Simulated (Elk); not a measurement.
# TePb: what the settings do to the optical spectrum, part 2 of 2

Aim: to see which settings the spectrum of TePb depends on, and what each costs.

Elk 11.2.3 (patched build); DFT, LDA, all-electron APW+lo, Dirac cores, scalar-relativistic bands, independent-particle optical response without local fields.

So far. Step 8 (Ground state with TB-mBJ): With TB-mBJ the gap on the mesh is 1.27 eV, against 0.84 eV in the first ground state. Step 9 (Functional TB-mBJ): ε∞ goes from 30.8 to 20.7, at 6.7 times the base run's time with the bands' step included (this step alone took 1.7 s, against 1.3 s).

### 10. RPA with local fields, TB-mBJ

The induced potential is part of this response.

This step: DFT, mBJ, all-electron APW+lo, Dirac cores, scalar-relativistic bands, RPA, optical limit (Elk 11.2.3 (patched build)).

The input, elk.in:

```
tasks
  320

fxctype
  1

gmaxrf
  2.0

optcomp
  1 1

xctype
  100 208 12

metagga
  .true.

nempty
  12

lorbcnd
  .true.

rgkmax
  7.0

swidth
  0.0055124

wplot
  400 100 0
  0.0 0.58799

sppath
  './'

avec
  0.000000000000 6.105705108666 6.105705108666
  6.105705108666 0.000000000000 6.105705108666
  6.105705108666 6.105705108666 0.000000000000

atoms
  2
  'Pb.in'
  1
  0.000000000000 0.000000000000 0.000000000000   0.000 0.000 0.000
  'Te.in'
  1
  0.500000000000 0.500000000000 0.500000000000   0.000 0.000 0.000

ngridk
  9 9 9
```

The run is started by

```
$ OMP_NUM_THREADS=4 elk
```

Numbers of over 12 decimals in the logs are rounded to 6 here.

The log of the run:

```text
┌─────────────────────────────────┐
│ Elk code version 11.2.3 started │
└─────────────────────────────────┘

Info(readinput): parameters set by metagga option
 lmaxi : 2
 gmaxvr :    16.00000000
 nrmtscf :    3.000000000
 msmgmt : 4
 epspot :    1000000.000
 epsengy :   0.1000000000E-05
 rminall :   0.1000000000E-04

┌────────────────────┐
│ Current task : 320 │
└────────────────────┘

Info(tddftlr):
 Dielectric tensor written to EPSILON_TDDFT_ij.OUT
 Inverse written to EPSINV_TDDFT_ij.OUT
 Macroscopic part written to EPSM_TDDFT_ij.OUT
 for components
  i = 1, j = 1

 Faraday angle parameters Δδ and Δβ written to FARADAY.OUT
 MOKE Kerr angle written to KERR_TDDFT.OUT
 Magnetic linear dichroism (MLD) spectrum written to MLD.OUT

 Note that the q-vector is zero and therefore the head of the
 tensor is a 3 × 3 matrix and the wings are 3 × ngrf matrices

┌──────────────────┐
│ Elk code stopped │
└──────────────────┘
```

Wall time 6.8 min (4 threads of Arm Neoverse V1, shared host); peak memory 0.17 GiB; 26 min of CPU time.

Numbers from this step:

```
electronic dielectric constant ε∞, mean over x, y and z (by symmetry where fewer were run) : 18.92
```

TB-mBJ gaps from this build of Elk lie 0.1 to 0.25 eV off published all-electron values in test cases.

The runs together. The Im ε by photon energy; read off at these points:

| photon energy (eV) | functional TB-mBJ | RPA with local fields, TB-mBJ |
| --- | --- | --- |
| 0.00 | 0 | - |
| 0.50 | 0.589 | 0.528 |
| 1.00 | 1.85 | 1.65 |
| 1.50 | 9.68 | 8.54 |
| 2.00 | 26.6 | 22.8 |
| 2.28 | 53.8 | 46.9 |
| 2.32 | 53.0 | 47.0 |
| 2.50 | 43.6 | 40.4 |
| 3.00 | 22.3 | 23.0 |
| 3.50 | 9.98 | 9.80 |
| 4.00 | 6.71 | 6.88 |
| 4.50 | 3.98 | 4.05 |
| 5.00 | 2.42 | 2.31 |
| 5.50 | 2.67 | 2.27 |
| 6.00 | 3.61 | 2.62 |
| 6.50 | 4.61 | 3.22 |
| 7.00 | 5.05 | 3.30 |
| 7.50 | 4.51 | 3.62 |
| 8.00 | 2.36 | 2.14 |
| 8.50 | 2.07 | 1.75 |
| 9.00 | 2.24 | 1.79 |
| 9.50 | 1.75 | 1.34 |
| 10.00 | 2.06 | 1.49 |
| 10.50 | 1.33 | 1.24 |
| 11.00 | 1.33 | 1.29 |
| 11.50 | 0.801 | 0.814 |
| 12.00 | 0.869 | 0.779 |
| 12.50 | 0.688 | 0.740 |
| 13.00 | 0.560 | 0.581 |
| 13.50 | 0.548 | 0.626 |
| 14.00 | 0.369 | 0.416 |
| 14.50 | 0.406 | 0.433 |
| 15.00 | 0.342 | 0.340 |
| 15.50 | 0.366 | 0.308 |

Against “functional TB-mBJ”: ε∞ goes from 20.7 to 18.9, at 7.8 times that run's time with the bands' step included (this step alone took 6.8 min, against 1.7 s).

### 11. Bootstrap kernel, TB-mBJ

This step: DFT, mBJ, all-electron APW+lo, Dirac cores, scalar-relativistic bands, linear-response TDDFT with the bootstrap kernel, optical limit (Elk 11.2.3 (patched build)).

elk.in, as its differences from that of step 10:

```diff
@@ -4,3 +4,3 @@
 fxctype
-  1
+  210
```

The run is started by

```
$ OMP_NUM_THREADS=4 elk
```

The log of the run:

```text
┌─────────────────────────────────┐
│ Elk code version 11.2.3 started │
└─────────────────────────────────┘

Info(readinput): parameters set by metagga option
 lmaxi : 2
 gmaxvr :    16.00000000
 nrmtscf :    3.000000000
 msmgmt : 4
 epspot :    1000000.000
 epsengy :   0.1000000000E-05
 rminall :   0.1000000000E-04

┌────────────────────┐
│ Current task : 320 │
└────────────────────┘

Info(tddftlr):
 Dielectric tensor written to EPSILON_TDDFT_ij.OUT
 Inverse written to EPSINV_TDDFT_ij.OUT
 Macroscopic part written to EPSM_TDDFT_ij.OUT
 for components
  i = 1, j = 1

 Faraday angle parameters Δδ and Δβ written to FARADAY.OUT
 MOKE Kerr angle written to KERR_TDDFT.OUT
 Magnetic linear dichroism (MLD) spectrum written to MLD.OUT

 Note that the q-vector is zero and therefore the head of the
 tensor is a 3 × 3 matrix and the wings are 3 × ngrf matrices

┌──────────────────┐
│ Elk code stopped │
└──────────────────┘
```

Run time: 6.8 min. Hardware: 4 threads; peak memory 0.17 GiB; 26 min of CPU time.

Read-outs, printed or worked out from the files:

* electronic dielectric constant ε∞, mean over x, y and z (by symmetry where fewer were run): 19.72

TB-mBJ gaps from this build of Elk lie 0.1 to 0.25 eV off published all-electron values in test cases.

The runs together. The Im ε by photon energy; read off at these points:

| photon energy (eV) | RPA with local fields, TB-mBJ | bootstrap kernel, TB-mBJ |
| --- | --- | --- |
| 0.50 | 0.528 | 0.578 |
| 1.00 | 1.65 | 1.84 |
| 1.50 | 8.54 | 9.90 |
| 2.00 | 22.8 | 26.3 |
| 2.28 | 46.9 | 50.8 |
| 2.32 | 47.0 | 49.5 |
| 2.50 | 40.4 | 39.7 |
| 3.00 | 23.0 | 21.3 |
| 3.50 | 9.80 | 9.37 |
| 4.00 | 6.88 | 6.59 |
| 4.50 | 4.05 | 3.93 |
| 5.00 | 2.31 | 2.26 |
| 5.50 | 2.27 | 2.25 |
| 6.00 | 2.62 | 2.61 |
| 6.50 | 3.22 | 3.22 |
| 7.00 | 3.30 | 3.31 |
| 7.50 | 3.62 | 3.61 |
| 8.00 | 2.14 | 2.12 |
| 8.50 | 1.75 | 1.74 |
| 9.00 | 1.79 | 1.78 |
| 9.50 | 1.34 | 1.34 |
| 10.00 | 1.49 | 1.50 |
| 10.50 | 1.24 | 1.24 |
| 11.00 | 1.29 | 1.29 |
| 11.50 | 0.814 | 0.813 |
| 12.00 | 0.779 | 0.780 |
| 12.50 | 0.740 | 0.738 |
| 13.00 | 0.581 | 0.580 |
| 13.50 | 0.626 | 0.625 |
| 14.00 | 0.416 | 0.414 |
| 14.50 | 0.433 | 0.434 |
| 15.00 | 0.340 | 0.340 |
| 15.50 | 0.308 | 0.31 |

Against “RPA with local fields, TB-mBJ”: ε∞ goes from 18.9 to 19.7, at about the same cost with the bands' step included (this step alone took 6.8 min, against 6.8 min).

### 12. Ground state with TB-mBJ and spin-orbit coupling

This step: DFT, mBJ, all-electron APW+lo, Dirac cores, scalar-relativistic bands with second-variational spin-orbit coupling, ground state (Elk 11.2.3 (patched build)).

elk.in, as its differences from that of step 11:

```diff
@@ -1,12 +1,4 @@
 tasks
-  320
-
-fxctype
-  210
-
-gmaxrf
-  2.0
-
-optcomp
-  1 1
+  1
+  120
 
@@ -27,8 +19,16 @@
 
+spinorb
+  .true.
+
+cmagz
+  .true.
+
 swidth
-  0.0055124
+  0.0018375
 
-wplot
-  400 100 0
-  0.0 0.58799
+maxscl
+  100
+
+epsengy
+  1e-05
```

The run is started by

```
$ OMP_NUM_THREADS=4 elk
```

The log of the run:

```text
a '09 constant c :    1.204021138

RMS change in Kohn-Sham potential (target) :   0.7418232708E-01 (   1000000.000    )
Absolute change in total energy (target)   :   0.3247802597E-02 (  0.1000000000E-04)

[... 30 loops left out ...]

┌──────────────────┐
│ Loop number : 33 │
└──────────────────┘

Energies :
 Fermi                       :     0.197535
 sum of occupied eigenvalues :     -17102.031174579
 electron kinetic            :      31578.676302186
 core electron kinetic       :      31283.280910184
[...]
Moments :
 interstitial                :  -0.6444178511E-22
 muffin-tins
  species : 1 (Pb)
   atom 1                    :   0.6491251722E-23
  species : 2 (Te)
   atom 1                    :  -0.1880539512E-23
 total in muffin-tins        :   0.4610712210E-23
 total moment                :  -0.5983107290E-22

Tran-Blaha '09 constant c :    1.204936117

┌──────────────────────────────┐
│ Self-consistent loop stopped │
└──────────────────────────────┘

Warning : core states of species 1 leak from the muffin-tin :   0.1127926673E-02

Warning : core states of species 2 leak from the muffin-tin :   0.3838390590E-03

Wrote STATE.OUT
[key lines of the parts left out:]
total energy                :     -27158.706942213
```

Run time: 5.7 min. Hardware: 4 threads; peak memory 0.64 GiB; 21 min of CPU time.

Read-outs, printed or worked out from the files:

| Quantity | Value |
| --- | --- |
| Fermi energy | 5.375 eV |
| DOS at the Fermi level | 0.003536 states/eV/cell |
| gap on the k-mesh | 0.5543 eV |
| direct gap on the mesh | 0.5543 eV |
| total moment | -5.98e-23 μB |

With TB-mBJ and spin-orbit coupling the gap on the mesh is 0.55 eV, against 0.84 eV in the first ground state.

### 13. Spin-orbit coupling, TB-mBJ

Spin-orbit coupling splits p, d and f bands, most on heavy atoms, and doubles the states to solve for.

This step: DFT, mBJ, all-electron APW+lo, Dirac cores, scalar-relativistic bands with second-variational spin-orbit coupling, independent-particle optical response without local fields (Elk 11.2.3 (patched build)).

elk.in, as its differences from that of step 12:

```diff
@@ -1,4 +1,6 @@
 tasks
-  1
-  120
+  121
+
+optcomp
+  1 1
 
@@ -26,9 +28,7 @@
 swidth
-  0.0018375
+  0.0055124
 
-maxscl
-  100
-
-epsengy
-  1e-05
+wplot
+  400 100 0
+  0.0 0.58799
```

The run is started by

```
$ OMP_NUM_THREADS=4 elk
```

The log of the run:

```text
┌─────────────────────────────────┐
│ Elk code version 11.2.3 started │
└─────────────────────────────────┘

Info(readinput): parameters set by metagga option
 lmaxi : 2
 gmaxvr :    16.00000000
 nrmtscf :    3.000000000
 msmgmt : 4
 epspot :    1000000.000
 epsengy :   0.1000000000E-05
 rminall :   0.1000000000E-04

┌────────────────────┐
│ Current task : 121 │
└────────────────────┘

Warning(chksvso): spin-orbit splittings by the second variation are low [figures from our tests cut]: local-orbitals by j (lorbdm 7 and 8, zora) mend levels alone

Info(dielectric):
 dielectric tensor written to EPSILON_ij.OUT
 optical conductivity written to SIGMA_ij.OUT
 for components
  i = 1, j = 1

┌──────────────────┐
│ Elk code stopped │
└──────────────────┘
```

The job ended after 4.6 s (4 threads; peak memory 0.07 GiB; 19 s of CPU time).

This step gave:

| Quantity | Value |
| --- | --- |
| electronic dielectric constant ε∞, mean over x, y and z (by symmetry where fewer were run) | 35.47 |

TB-mBJ gaps from this build of Elk lie 0.1 to 0.25 eV off published all-electron values in test cases.

The Im ε has structure finer than the step of the table below, so its rows give means over 0.5 eV, whole bins alone (the curve runs from 0 to 16.0 eV). Peaks (eV: height): functional TB-mBJ 2.28: 53.8; spin-orbit coupling, TB-mBJ 0.56: 21.1, 1.52: 26.3, 2.12: 51.2.

The runs together. The Im ε by photon energy; means over each step:

| photon energy (eV) | functional TB-mBJ | spin-orbit coupling, TB-mBJ |
| --- | --- | --- |
| 0.5 | 0.611 | 13.1 |
| 1.0 | 2.04 | 13.2 |
| 1.5 | 10.2 | 23.9 |
| 2.0 | 30.3 | 36.0 |
| 2.5 | 44.5 | 32.2 |
| 3.0 | 22.4 | 14.5 |
| 3.5 | 9.83 | 10.2 |
| 4.0 | 6.56 | 6.92 |
| 4.5 | 4.20 | 4.50 |
| 5.0 | 2.66 | 2.91 |
| 5.5 | 2.60 | 2.87 |
| 6.0 | 3.44 | 3.90 |
| 6.5 | 4.20 | 3.59 |
| 7.0 | 4.62 | 5.05 |
| 7.5 | 4.42 | 4.19 |
| 8.0 | 2.53 | 2.73 |
| 8.5 | 2.13 | 2.32 |
| 9.0 | 2.12 | 1.96 |
| 9.5 | 1.78 | 1.92 |
| 10.0 | 1.88 | 1.67 |
| 10.5 | 1.32 | 1.40 |
| 11.0 | 1.22 | 1.16 |
| 11.5 | 0.822 | 0.892 |
| 12.0 | 0.836 | 0.829 |
| 12.5 | 0.720 | 0.755 |
| 13.0 | 0.586 | 0.599 |
| 13.5 | 0.567 | 0.586 |
| 14.0 | 0.405 | 0.430 |
| 14.5 | 0.404 | 0.382 |
| 15.0 | 0.348 | 0.386 |
| 15.5 | 0.349 | 0.319 |

Against “functional TB-mBJ”: ε∞ goes from 20.7 to 35.5, at 5.9 times that run's time with the bands' step included (this step alone took 4.6 s, against 1.7 s).

### 14. Runs side by side

Times include the step that made the bands; memory is that of the last step alone.

Times are for 4 threads of Arm Neoverse V1, shared host. Results by setting:

| no. | run | electronic dielectric constant ε∞, mean over x, y and z (by symmetry where fewer were run) | time | memory (GiB) |
| --- | --- | --- | --- | --- |
| 1 | independent particles | 30.82 | 8.9 s | 0.04 |
| 2 | RPA with local fields | 28.51 | 4.1 min | 0.16 |
| 3 | bootstrap kernel | 29.34 | 4 min | 0.16 |
| 4 | functional PBE | 28.69 | 11 s | 0.04 |
| 5 | functional TB-mBJ | 20.72 | 59 s | 0.07 |
| 6 | RPA with local fields, TB-mBJ | 18.92 | 7.8 min | 0.17 |
| 7 | bootstrap kernel, TB-mBJ | 19.72 | 7.8 min | 0.17 |
| 8 | spin-orbit coupling, TB-mBJ | 35.47 | 5.8 min | 0.07 |

### 15. Summary of results

```
electronic dielectric constant ε∞, mean over x, y and z (by symmetry where fewer were run) (independent particles) : 30.8
```

What this shows: ε∞ moves most in “spin-orbit coupling, TB-mBJ, against functional TB-mBJ” (+71 %), “RPA with local fields, TB-mBJ” (-39 %) and “bootstrap kernel, TB-mBJ, local fields included” (-36 %). On the mesh the gap is 0.84 eV and the least direct gap 0.84 eV. With PBE the gap on the mesh is 0.90 eV, against 0.84 eV in the first ground state. With TB-mBJ the gap on the mesh is 1.27 eV, against 0.84 eV in the first ground state. With TB-mBJ and spin-orbit coupling the gap on the mesh is 0.55 eV, against 0.84 eV in the first ground state. Across the runs of step 14 the electronic dielectric constant ε∞, mean over x, y and z (by symmetry where fewer were run) runs from 18.9 (RPA with local fields, TB-mBJ) to 35.5 (spin-orbit coupling, TB-mBJ), while the wall time spans a factor of 52. In the base spectrum excitons and phonon-assisted transitions are missing, and so are local fields; LDA gaps are as a rule too small, which pulls the onset down and ε∞ up, while the missing spin-orbit coupling works the other way with such heavy atoms. Long-range and bootstrap kernels model the attraction of electron and hole only roughly. Spin-orbit coupling is left out of the base run although heavy atoms are present. In the base run the sum runs over mesh points 0.19 Å⁻¹ apart with no interpolation, so peaks are partly noise of the mesh; over so small a direct gap single mesh points weigh heavily, so ε∞, n and their changes from run to run can be far off.

[Machine, clock and banner lines and Python warnings are left out of the logs.]

[Logs are printed without paths, hosts, clocks, repeated set-up lines and the standing remarks that a program may print on its own settings, such as how far it seeks lower states.]

[Hosts, paths, dates, database ids (printed as entryN), source tags and the programs' standing remarks are cut or masked in the printed files.]
